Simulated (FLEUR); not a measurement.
# HoSb: which magnetic order is lowest, part 3 of 3

Wanted: the moments of HoSb and the energy of each order that was tried.

FLEUR MaX-R8.1; PBE with U = 6 eV on Ho f; all-electron FLAPW, Dirac cores, scalar-relativistic bands.

So far, largest spin moment in the muffin-tin sphere (μB): step 2 (order 1, typed as ferro +) 4.02; step 3 (run 2 (antiferro q=(0,1/2,1/2) +-)) 4.02; step 4 (run 3 (antiferro q=(0,0,1/2) +-)) 4.03.

## (6) Spin–orbit coupling, moments along [001]

Level of this step: PBE with U = 6 eV on Ho f; all-electron FLAPW, Dirac cores, scalar-relativistic bands with spin-orbit coupling (FLEUR).

Spin–orbit coupling ties the spins to the lattice and lets orbital moments form.

A new self-consistent run of the start antiferro q=(0,0,1/2) +-, with the moments along z. Here n_mmp_mat seeds f states of whole m by Hund's three rules.

inp.xml reads:

```
<?xml version="1.0" encoding="UTF-8" standalone="no"?>
<fleurInput fleurInputVersion="0.39">
   <comment>
      HoSb
   </comment>
   <calculationSetup>
      <cutoffs Kmax="3.6" Gmax="10.8" GmaxXC="10.8" numbands="152"/>
      <scfLoop itmax="130" minDistance="0.0001" maxIterBroyd="15" imix="Anderson" alpha="0.05" precondParam="0.0" spinf="2.0" sdNocoIR="T"/>
      <coreElectrons ctail="T" frcor="F" kcrel="0" coretail_lmax="0"/>
      <xcFunctional name="pbe" relativisticCorrections="F"/>
      <magnetism jspins="2"/>
      <soc l_soc="T" theta="0.0" phi="0.0" spav="F"/>
      <expertModes spex="0" secvar="F"/>
      <geometryOptimization l_f="F" forcealpha="1.0" forcemix="BFGS" epsdisp="0.00001" epsforce="0.00001"/>
      <ldaU l_linMix="F" mixParam="0.05" spinf="1.0"/>
   </calculationSetup>
   <cell>
      <bzIntegration valenceElectrons="72.0" mode="hist" fermiSmearingEnergy="0.00293995">
         <kPointListSelection listName="default-1"/>
         <xi:include xmlns:xi="http://www.w3.org/2001/XInclude" href="kpts.xml"> </xi:include>
      </bzIntegration>
      <xi:include xmlns:xi="http://www.w3.org/2001/XInclude" href="sym.xml"> </xi:include>
      <bulkLattice scale="1.0">
         <bravaisMatrix>
            <row-1>    0.0000000000000000     5.7920105718989996     5.7920105718989996</row-1>
            <row-2>    5.7920105718989996     0.0000000000000000     5.7920105718989996</row-2>
            <row-3>   11.5840211437979992    11.5840211437979992     0.0000000000000000</row-3>
         </bravaisMatrix>
      </bulkLattice>
   </cell>
   <atomSpecies>
      <species name="Holmium (H4.000" element="Ho" atomicNumber="67">
         <mtSphere radius="2.8" gridPoints="925" logIncrement="0.014"/>
         <atomicCutoffs lmax="10" lnonsphr="8"/>
         <electronConfig flipSpins="F">
            <coreConfig>(1s1/2) (2s1/2) (2p1/2) (2p3/2) (3s1/2) (3p1/2) (3p3/2) (4s1/2) (3d3/2) (3d5/2) (4p1/2) (4p3/2) (4d3/2) (4d5/2)</coreConfig>
            <valenceConfig>(5s1/2) (5p1/2) (5p3/2) (6s1/2) (4f5/2) (4f7/2)</valenceConfig>
            <stateOccupation state="(4f5/2)" spinUp="3.0" spinDown="1.7142857142857"/>
            <stateOccupation state="(4f7/2)" spinUp="4.0" spinDown="2.2857142857143"/>
         </electronConfig>
         <energyParameters s="6" p="6" d="5" f="4"/>
         <ldaU l="3" U="6.0" J="0.0" l_amf="F"/>
         <lo type="SCLO" l="0" n="5" eDeriv="0"/>
         <lo type="SCLO" l="1" n="5" eDeriv="0"/>
      </species>
      <species name="Holmium (H-4.000" element="Ho" atomicNumber="67">
         <mtSphere radius="2.8" gridPoints="925" logIncrement="0.014"/>
         <atomicCutoffs lmax="10" lnonsphr="8"/>
         <electronConfig flipSpins="F">
            <coreConfig>(1s1/2) (2s1/2) (2p1/2) (2p3/2) (3s1/2) (3p1/2) (3p3/2) (4s1/2) (3d3/2) (3d5/2) (4p1/2) (4p3/2) (4d3/2) (4d5/2)</coreConfig>
            <valenceConfig>(5s1/2) (5p1/2) (5p3/2) (6s1/2) (4f5/2) (4f7/2)</valenceConfig>
            <stateOccupation state="(4f5/2)" spinUp="1.7142857142857" spinDown="3.0"/>
            <stateOccupation state="(4f7/2)" spinUp="2.2857142857143" spinDown="4.0"/>
         </electronConfig>
         <energyParameters s="6" p="6" d="5" f="4"/>
         <ldaU l="3" U="6.0" J="0.0" l_amf="F"/>
         <lo type="SCLO" l="0" n="5" eDeriv="0"/>
         <lo type="SCLO" l="1" n="5" eDeriv="0"/>
      </species>
      <species name="Antimony (Sb)" element="Sb" atomicNumber="51">
         <mtSphere radius="2.8" gridPoints="925" logIncrement="0.014"/>
         <atomicCutoffs lmax="10" lnonsphr="8"/>
         <electronConfig flipSpins="F">
            <coreConfig>(1s1/2) (2s1/2) (2p1/2) (2p3/2) (3s1/2) (3p1/2) (3p3/2) (4s1/2) (3d3/2) (3d5/2) (4p1/2) (4p3/2)</coreConfig>
            <valenceConfig>(5s1/2) (4d3/2) (4d5/2) (5p1/2) (5p3/2)</valenceConfig>
            <stateOccupation state="(5p1/2)" spinUp="0.500000" spinDown="0.500000"/>
            <stateOccupation state="(5p3/2)" spinUp="1.000000" spinDown="1.000000"/>
         </electronConfig>
         <energyParameters s="5" p="5" d="5" f="4"/>
         <lo type="SCLO" l="2" n="4" eDeriv="0"/>
      </species>
   </atomSpecies>
   <atomGroups>
      <atomGroup species="Holmium (H4.000">
         <relPos label="                   1">.0000000000 .0000000000 .0000000000</relPos>
         <force calculate="T" relaxXYZ="TTT"/>
      </atomGroup>
      <atomGroup species="Holmium (H-4.000">
         <relPos label="                   2">.0000000000 .0000000000 1.000/2.000</relPos>
         <force calculate="T" relaxXYZ="TTT"/>
      </atomGroup>
      <atomGroup species="Antimony (Sb)">
         <relPos label="                   3">1.000/2.000 1.000/2.000 1.000/4.000</relPos>
         <relPos label="                   4">1.000/2.000 1.000/2.000 -1.000/4.000</relPos>
         <force calculate="T" relaxXYZ="TTT"/>
      </atomGroup>
   </atomGroups>
   <output dos="F" band="F" slice="F">
      <bandDOS minEnergy="-.5*Htr" maxEnergy="0.5*Htr" sigma="0.015" storeEVData="T"/>
      <plotting iplot="0" polar="F">
         <plot TwoD="T" vec1="  1.0  0.0  0.0" vec2="  0.0  1.0  0.0" vec3="  0.0  0.0  1.0" zero="  0.0  0.0  0.0" file="plot"/>
      </plotting>
      <moessbauerParams electricFieldGradient="F" isomerShift="F" coreHyperfine="F" valenceHyperfine="F"/>
   </output>
</fleurInput>
```

crystal.txt reads:

```
HoSb
&input film=F cartesian=F /
0.00000000000  3.06500000000  3.06500000000
3.06500000000  0.00000000000  3.06500000000
6.13000000000  6.13000000000  0.00000000000
1.8897261246
1.0 1.0 1.0

4
67 0.00000000000  0.00000000000  0.00000000000 : 4.000
67 0.00000000000  0.00000000000  0.50000000000 : -4.000
51 0.50000000000  0.50000000000  0.25000000000
51 0.50000000000  0.50000000000  0.75000000000

&soc 0.0000000 0.0000000 /
&kpt div1=6 div2=6 div3=3 gamma=T /
```

Launch:

```console
> OMP_NUM_THREADS=1 inpgen -f crystal.txt > inpgen.log  # inp.xml is then edited as shown
> OMP_NUM_THREADS=1 mpirun -n 4 fleur_MPI > fleur.log
```

The program printed:

```text
[banner, memory and clock lines left out]
Welcome to FLEUR        (www.flapw.de)
      MaX-Release 8.1          (www.max-centre.eu)

 ========== k-point set info ==========
 Selected k-point list: default-1
 k-point list type: mesh
 6 x 6 x 3
 Number of k points: 56

 [... set-up left out ...]
 Iteration:     1   Distance:      31.28638659 me/bohr^3
 Iteration:     2   Distance:      25.90248915 me/bohr^3
 Iteration:     3   Distance:      24.26828444 me/bohr^3
 Iteration:     4   Distance:      21.33642173 me/bohr^3
 Iteration:     5   Distance:      17.73953447 me/bohr^3
 Iteration:     6   Distance:      31.97411381 me/bohr^3
 Iteration:     7   Distance:      48.31036113 me/bohr^3
 Iteration:     8   Distance:      15.28179374 me/bohr^3
[... lines left out ...]
[... 38 iterations left out ...]
[... lines left out ...]
 Iteration:    53   Distance:       0.11890534 me/bohr^3
 Iteration:    54   Distance:       0.04348103 me/bohr^3
 Iteration:    55   Distance:       0.04800184 me/bohr^3
 Iteration:    56   Distance:       0.06814049 me/bohr^3
 Iteration:    57   Distance:       0.07819096 me/bohr^3
 Iteration:    58   Distance:       0.05947925 me/bohr^3

--- out.xml (last complete iteration) ---
<iteration numberForCurrentRun="   58" overallNumber="   58">
         [... left out ...]
         <bandgap value="0.0004137037" units="eV"/>
         <sumValenceSingleParticleEnergies value="-25.8049877825" units="Htr"/>
         <FermiEnergy value="0.2752536251" units="Htr"/>
         [... left out ...]
         <magneticMomentsInMTSpheres units="muBohr">
            <globalMagMoment atomType="1" vec="0.00000   0.00000   3.97847"/>
            <globalMagMoment atomType="2" vec="0.00000   0.00000  -3.97916"/>
            <globalMagMoment atomType="3" vec="0.00000   0.00000   0.00001"/>
         </magneticMomentsInMTSpheres>
         <orbitalMomentsInMTSpheres units="muBohr">
            <globalMagMoment atomType="1" vec="-0.00019  -0.00019   5.88297"/>
            <globalMagMoment atomType="2" vec="0.00020   0.00020  -5.88374"/>
            <globalMagMoment atomType="3" vec="0.00000   0.00000   0.00001"/>
         </orbitalMomentsInMTSpheres>
         [... left out ...]
         <totalEnergy value="   -38224.5549886281" units="Htr">
            <sumOfEigenvalues value="   -23356.3260843585">
               <coreElectrons value="-23330.5210965759"/>
               <valenceElectrons value="-25.8049877825"/>
            </sumOfEigenvalues>
         [... left out ...]
            <freeEnergy value="-38224.5563217466"/>
            <extrapolationTo0K value="-38224.5556551873"/>
         </totalEnergy>
         [... left out ...]
         <ldaUDensityMatrixConvergence>
            <distance spin="1" distance="0.005875"/>
            <distance spin="2" distance="0.006412"/>
         </ldaUDensityMatrixConvergence>
         <densityConvergence units="me/bohr^3">
            <chargeDensity spin="1" distance="0.0380248309"/>
            <chargeDensity spin="2" distance="0.0443498749"/>
            <overallChargeDensity distance="0.0594792544"/>
            <spinDensity distance="0.0573394859"/>
         </densityConvergence>
      </iteration>
```

Elapsed: 21 min, on 4 MPI ranks of Intel Xeon 6975P-C (Granite Rapids), shared host; peak memory 1.1 GiB.

The run was cut off at its time limit.

After 58 cycles the density distance stands at 0.059 me/bohr³, above the threshold of 0.0001.

## (7) What came out

```
lowest state found       : antiferromagnetic (typed antiferro q=(0,0,1/2) +-)
largest site spin moment : 4.03 μB
next finished state      : ferromagnetic, 1.37 meV a seeded atom higher
```

In words: The lowest state found is antiferromagnetic, reached from the start antiferro q=(0,0,1/2) +-, with moments up to 4.03 μB. The two lowest states lie so close that the mesh, the functional or spin–orbit coupling could swap them. The self-consistent run with spin–orbit coupling gave no result. This is the lowest of 3 finished starts, no proof of the ground state. Open f shells have many stationary orbital fillings, so the state need not be the lowest, and spin-only moments miss the orbital part.

[Logs and program files are shortened in this print: banners, set-up blocks, solver, clock and traceback lines can be left out without a mark of their own.]

[Logs are printed without paths, hosts, clocks, repeated set-up lines and the standing remarks that a program may print on its own settings, such as how far it seeks lower states.]

[Hosts, paths, dates, database ids (printed as entryN), source tags and the programs' standing remarks are cut or masked in the printed files.]

[Where a cell is said to come from a database of computed structures, the database is the Materials Project.]
